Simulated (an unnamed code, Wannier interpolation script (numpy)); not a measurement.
# AgAu: Hall response under strain

Aim: follow the Hall conductivities of AgAu as the cell is strained.

Main program and level: unnamed code; PBEsol, plane waves, spinors with spin–orbit coupling; Wannier interpolation.

Report form: the programs' logs are mostly left out.

### 1. The structure

Symmetry: R-3m, No. 166, trigonal system. Conventional cell: a = 2.915 Å, b = 2.915 Å, c = 14.192 Å, α = 90.00°, β = 90.00°, γ = 120.00°. Nearest to Ag lie 6 Au at 2.90 Å and 6 Ag at 2.92 Å. Nearest to Au lie 6 Ag at 2.90 Å and 6 Au at 2.92 Å. Farther neighbours are not listed.

The cell is taken from the Materials Project. The cell comes from a database of computed structures and need not be a phase that has been made.

### 2. The state with spin–orbit coupling, the unnamed code

Without spin–orbit coupling the spin Hall conductivity of a non-magnetic crystal vanishes, so the run uses two-component states. It also sets the energy scale for the windows of the Wannier step. A path through the zone is solved too, as a test for the model.

input.yaml

```yaml
crystal:
  lattice:
    - [1.4575878671, 0.8415387474, 4.7306410783]
    - [-1.4575878671, 0.8415387474, 4.7306410783]
    - [0.0, -1.6830774949, 4.7306410783]
  atoms:
    - { symbol: Ag, position: [0.0, 0.0, 0.0] }
    - { symbol: Au, position: [0.5, 0.5, 0.5] }
kpoints:
  mp_grid: { grid: [8, 8, 8] }
  band_path:
    path:
      - [0.0, 0.0, 0.0]
      - [0.5, 0.5, 0.5]
      - [0.8122365143, 0.1877634857, 0.5]
      - [0.5, -0.1877634857, 0.1877634857]
      - [0.5, 0.0, 0.0]
      - [0.0, 0.0, 0.0]
    npoints: 15
scf:
  occupations: { method: fermi_dirac, width: 0.05 }
  n_extra_bands: 16
  max_iter: 120
hamiltonian:
  xc: pbesol
magnetization:
  noncollinear: true
  spin_orbit: true
output:
  write_bands: true
  eigenvalues: true
checkpoint:
  write: ck
```

Launch:

```bash
> dft run input.yaml --threads 4 --pin off --max-ram 9216MiB --backend cpu --events-out ev --progress --plain --runs-dir out
```

Elapsed: 8 s, on 4 threads of Intel Xeon Platinum 8488C (Sapphire Rapids), shared host; peak memory 0.62 GiB; 29 s of CPU time.

Read from the output:

```
Fermi energy : 18.21 eV
```

The run, held to time reversal, converged; its Fermi energy lies at 18.21 eV on this program's zero.

### 3. Overlaps and projections

Hall sums need up to millions of k-points, far too many to solve directly. Wannier functions carry the Hamiltonian from a coarse mesh to any point. States in the frozen window are kept exactly on the mesh, and the wide outer window gives the s and p orbitals states to project on.

Trial orbitals: Ag 5s, Ag 5p, Ag 4d, Au 6s, Au 6p and Au 5d (36 spinor functions). The windows are counted from the Fermi energy of the run before: outer to 37.0 eV above it, frozen to 3.0 eV.

input.yaml, the sections that differ from step 2:

```yaml
kpoints:
  mp_grid: { grid: [8, 8, 8] }
checkpoint:
  read: ck
output:
  wannier:
    kmesh: [6, 6, 6]
    projections:
      - { species: Ag, l: s, shell: 5 }
      - { species: Ag, l: p, shell: 5 }
      - { species: Ag, l: d, shell: 4 }
      - { species: Au, l: s, shell: 6 }
      - { species: Au, l: p, shell: 6 }
      - { species: Au, l: d, shell: 5 }
    seedname: w
    disentanglement:
      window: [9.28, 55.25]
      frozen_window: [9.28, 21.21]
      conv_tol: 1.0e-07
      mix: 0.5
    minimise: true
    conv_tol: 1.0e-05
    max_iter: 1500
    write_tb: true
# crystal, scf, hamiltonian, magnetization: as in step 2
```

The job ended after 57 s (4 threads; peak memory 1.5 GiB).

Read from the output:

* gauge-invariant spread: 27.86 Å²
* total spread: 35.16 Å²
* line searches of the spread: 61
* subspace iterations: 142
* mean miss of frozen states between mesh points: 0.003314 eV

### 4. Berry-phase sums

Now the model is summed over the zone. Several meshes show the convergence; the finer ones use the symmetry of the state to skip equivalent points.

A script picks the subspace from the projections, lowers the spread by a short descent, and takes spin and orbital operators from the orthonormalised projections. Pairs of states closer than 0.02 eV are damped in the spin and orbital sums (the key broadening serves the optics alone). Meshes are rounded to multiples of the Wannier mesh, and the results are averaged over the point group, which imposes its zeros and equalities. The tops of the windows are set anew from the energies on the Wannier mesh. The key l_leaves_out drops the listed p shells from the orbital operator. 

berry.in

```
seed = w
model = projections
fermi_energy = 18.21359
temperature = 100
threads = 4
electrons = 22
meshes = 18 18 18  36 36 36  48 48 48
reduce_mesh = true
outer_window = 9.28 55.14
frozen_window = 9.28 21.21
subspace_iterations = 15
spread_steps = 150
start = atomic
l_leaves_out = 2 5  # p shells of the metals
broadening = 0.1
bands_file = bands.tsv
path = 0 0 0  0.5 0.5 0.5  0.81223651 0.18776349 0.5  0.5 -0.18776349 0.18776349  0.5 -0 -0  0 0 0
check_window = 1.5
```

Launch:

```bash
> python berry.py berry.in
```

The job ended after 1.7 min (4 threads; peak memory 1 GiB).

Counting electrons on the dense mesh moves the Fermi energy by +106 meV from the typed one; the mesh and smearing of the self-consistent run and the miss of the model all enter. All sums of the script use the moved value.

The model follows the run's bands within 1.5 eV of the Fermi energy to 8.0 meV r.m.s. and 24 meV at worst, inside the 50 and 400 meV that were set as limits.

On the meshes from coarse to fine the spin Hall component z:xy at 100 K reads 236, 235 and 236 (hbar/e) S/cm. The last step changes it by under 1 %, so at the Fermi energy the sum has settled for this model.

T = 100 K, mesh [48, 48, 48]. Table of spin Hall conductivity by shift of the Fermi energy, zero at the neutral filling; values in (hbar/e) S/cm:

```tsv
shift of the Fermi energy (eV)	z:xy	x:yz	y:zx
-1.50	991	401	392
-1.40	831	389	390
-1.30	746	373	376
-1.20	660	362	367
-1.10	582	350	356
-1.00	530	341	346
-0.90	474	329	335
-0.80	430	320	324
-0.65	372	304	308
-0.55	342	297	300
-0.45	316	283	286
-0.35	291	276	278
-0.25	270	269	271
-0.15	255	257	259
-0.05	242	248	249
0.00	236	246	246
0.05	231	241	240
0.15	225	229	228
0.25	221	222	220
0.35	227	208	203
0.45	242	192	184
0.55	260	180	170
0.65	287	164	153
0.80	356	138	122
0.90	390	134	115
1.00	464	128	106
1.10	525	135	110
1.20	594	158	130
1.30	618	183	154
1.40	614	209	181
1.50	560	234	208
```

### 5. The state with spin–orbit coupling, the unnamed code

The cell is changed (axial strain +0.080, counted from the unstrained cell), and the chain is run anew.

The cell differs from the one that the last finished run ended in (a 5.021 → 5.360 Å, b 5.021 → 5.360 Å, c 5.021 → 5.360 Å, α 33.8 → 30.3°, β 33.8 → 30.3°, γ 33.8 → 30.3°).

input.yaml, the sections that differ from step 3:

```yaml
crystal:
  lattice:
    - [1.40256458, 0.80977104, 5.10909236]
    - [-1.40256458, 0.80977104, 5.10909236]
    - [0.0, -1.61954207, 5.10909236]
  atoms:
    - { symbol: Ag, position: [0.0, 0.0, 0.0] }
    - { symbol: Au, position: [0.5, 0.5, 0.5] }
kpoints:
  mp_grid: { grid: [9, 9, 9] }
  band_path:
    path:
      - [0.0, 0.0, 0.0]
      - [0.5, 0.5, 0.5]
      - [0.8165859983, 0.1834140017, 0.5]
      - [0.5000000002, -0.1834140021, 0.1834140018]
      - [0.5000000004, 1.0e-10, 5.0e-10]
      - [0.0, 0.0, 0.0]
    npoints: 15
output:
  write_bands: true
  eigenvalues: true
checkpoint:
  write: ck
# scf, hamiltonian, magnetization: as in step 3
```

Launch:

```bash
> dft run input.yaml --threads 4 --pin off --max-ram 9216MiB --backend cpu --events-out ev --progress --plain --runs-dir out
```

Wall time 9.9 s (4 threads); peak memory 0.66 GiB.

Numbers from this step:

```
Fermi energy : 18.11 eV
```

The run, held to time reversal, converged; its Fermi energy lies at 18.11 eV on this program's zero.

### 6. The Wannier set

The Wannier step is made anew for this run.

Trial orbitals: Ag 5s, Ag 5p, Ag 4d, Au 6s, Au 6p and Au 5d (36 spinor functions). The windows are counted from the Fermi energy of the run before: outer to 37.0 eV above it, frozen to 3.0 eV.

input.yaml, the sections that differ from step 5:

```yaml
kpoints:
  mp_grid: { grid: [9, 9, 9] }
checkpoint:
  read: ck
output:
  wannier:
    kmesh: [6, 6, 6]
    projections:
      - { species: Ag, l: s, shell: 5 }
      - { species: Ag, l: p, shell: 5 }
      - { species: Ag, l: d, shell: 4 }
      - { species: Au, l: s, shell: 6 }
      - { species: Au, l: p, shell: 6 }
      - { species: Au, l: d, shell: 5 }
    seedname: w
    disentanglement: { window: [9.2, 55.15], frozen_window: [9.2, 21.11] }
# crystal, scf, hamiltonian, magnetization: as in step 5
```

The job ended after 33 s (4 threads; peak memory 1.6 GiB; 98 s of CPU time).

The run wrote the overlaps, projections and energies for the next step.

### 7. Interpolation on dense meshes

The script again builds its own model from the overlaps and sums it.

berry.in

```
seed = w
model = projections
fermi_energy = 18.11386
temperature = 100
threads = 4
electrons = 22
meshes = 18 18 18  36 36 36  54 54 54
reduce_mesh = true
outer_window = 9.2 55.02
frozen_window = 9.2 21.11
subspace_iterations = 15
spread_steps = 150
start = atomic
broadening = 0.1
bands_file = bands.tsv
path = 0 0 0  0.5 0.5 0.5  0.816586 0.183414 0.5  0.5 -0.183414 0.183414  0.5 1e-10 5e-10  0 0 0
check_window = 1.5
```

Launch:

```bash
> python berry.py berry.in
```

The job ended after 91 s (4 threads; peak memory 1 GiB).

The model's Fermi energy had to move by over 0.25 eV to hold the electrons, so its sums are not taken as properties.

Read from the output:

* least singular value of the projections: 0.08466
* miss along the path near the Fermi energy, r.m.s.: 0.01118 eV
* miss along the path near the Fermi energy, largest: 0.03803 eV

### 8. The state with spin–orbit coupling, the unnamed code

The cell is changed (volume strain +0.030, counted from the unstrained cell), and the chain is run anew.

The cell differs from the one that the last finished run ended in (a 5.360 → 5.071 Å, b 5.360 → 5.071 Å, c 5.360 → 5.071 Å, α 30.3 → 33.8°, β 30.3 → 33.8°, γ 30.3 → 33.8°).

input.yaml, the sections that differ from step 6:

```yaml
crystal:
  lattice:
    - [1.47202037, 0.84987136, 4.77748216]
    - [-1.47202037, 0.84987136, 4.77748216]
    - [0.0, -1.69974271, 4.77748216]
  atoms:
    - { symbol: Ag, position: [0.0, 0.0, 0.0] }
    - { symbol: Au, position: [0.5, 0.5, 0.5] }
kpoints:
  mp_grid: { grid: [8, 8, 8] }
  band_path:
    path:
      - [0.0, 0.0, 0.0]
      - [0.5, 0.5, 0.5]
      - [0.8122365143, 0.1877634857, 0.5]
      - [0.5, -0.1877634858, 0.1877634857]
      - [0.5000000003, 3.0e-10, 4.0e-10]
      - [0.0, 0.0, 0.0]
    npoints: 15
output:
  write_bands: true
  eigenvalues: true
checkpoint:
  write: ck
# scf, hamiltonian, magnetization: as in step 6
```

Launch:

```bash
> dft run input.yaml --threads 4 --pin off --max-ram 9216MiB --backend cpu --events-out ev --progress --plain --runs-dir out
```

It took 9.9 s on 4 threads; peak memory 0.62 GiB.

Read from the output:

- Fermi energy: 17.48 eV

The run, held to time reversal, converged; its Fermi energy lies at 17.48 eV on this program's zero.

### 9. Wannier functions

Trial orbitals: Ag 5s, Ag 5p, Ag 4d, Au 6s, Au 6p and Au 5d (36 spinor functions). The windows are counted from the Fermi energy of the run before: outer to 36.3 eV above it, frozen to 3.0 eV.

input.yaml, the sections that differ from step 8:

```yaml
kpoints:
  mp_grid: { grid: [8, 8, 8] }
checkpoint:
  read: ck
output:
  wannier:
    kmesh: [6, 6, 6]
    projections:
      - { species: Ag, l: s, shell: 5 }
      - { species: Ag, l: p, shell: 5 }
      - { species: Ag, l: d, shell: 4 }
      - { species: Au, l: s, shell: 6 }
      - { species: Au, l: p, shell: 6 }
      - { species: Au, l: d, shell: 5 }
    seedname: w
    disentanglement:
      window: [8.82, 53.8]
      frozen_window: [8.82, 20.48]
      conv_tol: 1.0e-07
      mix: 1.0
    minimise: true
    conv_tol: 1.0e-05
    max_iter: 1500
    write_tb: true
# crystal, scf, hamiltonian, magnetization: as in step 8
```

It took 58 s on 4 threads; peak memory 1.6 GiB.

This step gave:

| Item | Value |
| --- | --- |
| gauge-invariant spread | 28.11 Å² |
| total spread | 35.52 Å² |
| line searches of the spread | 62 |
| subspace iterations | 85 |
| mean miss of frozen states between mesh points | 0.003418 eV |

### 10. Berry-phase sums

berry.in

```
seed = w
model = projections
fermi_energy = 17.47944
temperature = 100
threads = 4
electrons = 22
meshes = 18 18 18  42 42 42  60 60 60
reduce_mesh = true
outer_window = 8.82 52.07
frozen_window = 8.82 20.48
subspace_iterations = 15
spread_steps = 150
start = atomic
broadening = 0.1
bands_file = bands.tsv
path = 0 0 0  0.5 0.5 0.5  0.81223651 0.18776349 0.5  0.5 -0.18776349 0.18776349  0.5 3e-10 4e-10  0 0 0
check_window = 1.5
```

Launch:

```bash
> python berry.py berry.in
```

Run time: 95 s. Hardware: 4 threads; peak memory 0.98 GiB.

Counting electrons on the dense mesh moves the Fermi energy by +111 meV from the typed one; the mesh and smearing of the self-consistent run and the miss of the model all enter. All sums of the script use the moved value.

The model follows the run's bands within 1.5 eV of the Fermi energy to 9.9 meV r.m.s. and 25 meV at worst, inside the 50 and 400 meV that were set as limits.

On the meshes from coarse to fine the spin Hall component z:xy at 100 K reads 232, 233 and 232 (hbar/e) S/cm. The last step changes it by under 1 %, so at the Fermi energy the sum has settled for this model.

### 11. Trends

```tsv
run	spin Hall conductivity ((hbar/e) S/cm)	miss along the path near the Fermi energy, r.m.s. (eV)	core-minutes
unstrained	236	0.00800	11
volume strain +0.030	232	0.00992	11
```

The runs together, line z:xy. The spin Hall conductivity, z:xy by shift of the Fermi energy, zero at the neutral filling; values in (hbar/e) S/cm:

```tsv
shift of the Fermi energy (eV)	unstrained	volume strain +0.030
-1.50	991	989
-1.35	784	797
-1.20	660	655
-1.05	555	557
-0.95	501	497
-0.80	430	430
-0.65	372	372
-0.50	328	327
-0.35	291	289
-0.20	263	261
-0.05	242	238
0.00	236	232
0.05	231	228
0.20	223	218
0.35	227	220
0.50	248	243
0.65	287	297
0.80	356	358
0.95	418	447
1.05	495	518
1.20	594	622
1.35	638	603
1.50	560	514
```

The three components z:xy, x:yz and y:zx, in (ħ/e) S/cm:

```tsv
run	z:xy	x:yz	y:zx
unstrained	236	246	246
volume strain +0.030	232	241	243
```

### 12. Results

| Property | Result |
| --- | --- |
| spin Hall conductivity z:xy, unstrained | 236 (hbar/e) S/cm |
| spin Hall conductivity z:xy, volume strain +0.030 | 232 (hbar/e) S/cm |

What this shows: The component that moves most, x:yz, spans 241 to 246 (ħ/e) S/cm over the 2 runs whose values stand, and z:xy spans 232 to 236. Atoms moved with the cell and were not relaxed. The key l_leaves_out is set in some of the runs alone, so the orbital Hall values in their logs rest on different operators. Only the intrinsic part is computed; wherever there are carriers, scattering adds side-jump and skew parts of either sign. The cell comes from a database of computed structures and need not be a phase that has been made.

[Logs and program files are shortened in this print: banners, set-up blocks, solver, clock and traceback lines can be left out without a mark of their own.]

[Logs are printed without paths, hosts, clocks, repeated set-up lines and the standing remarks that a program may print on its own settings, such as how far it seeks lower states.]

[Hosts, paths, dates, database ids (printed as entryN), source tags and the programs' standing remarks are cut or masked in the printed files.]

[Where a cell is said to come from a database of computed structures, the database is the Materials Project.]

[Lattice constants of own cells that a recipe calls measured were typed without a cited source.]
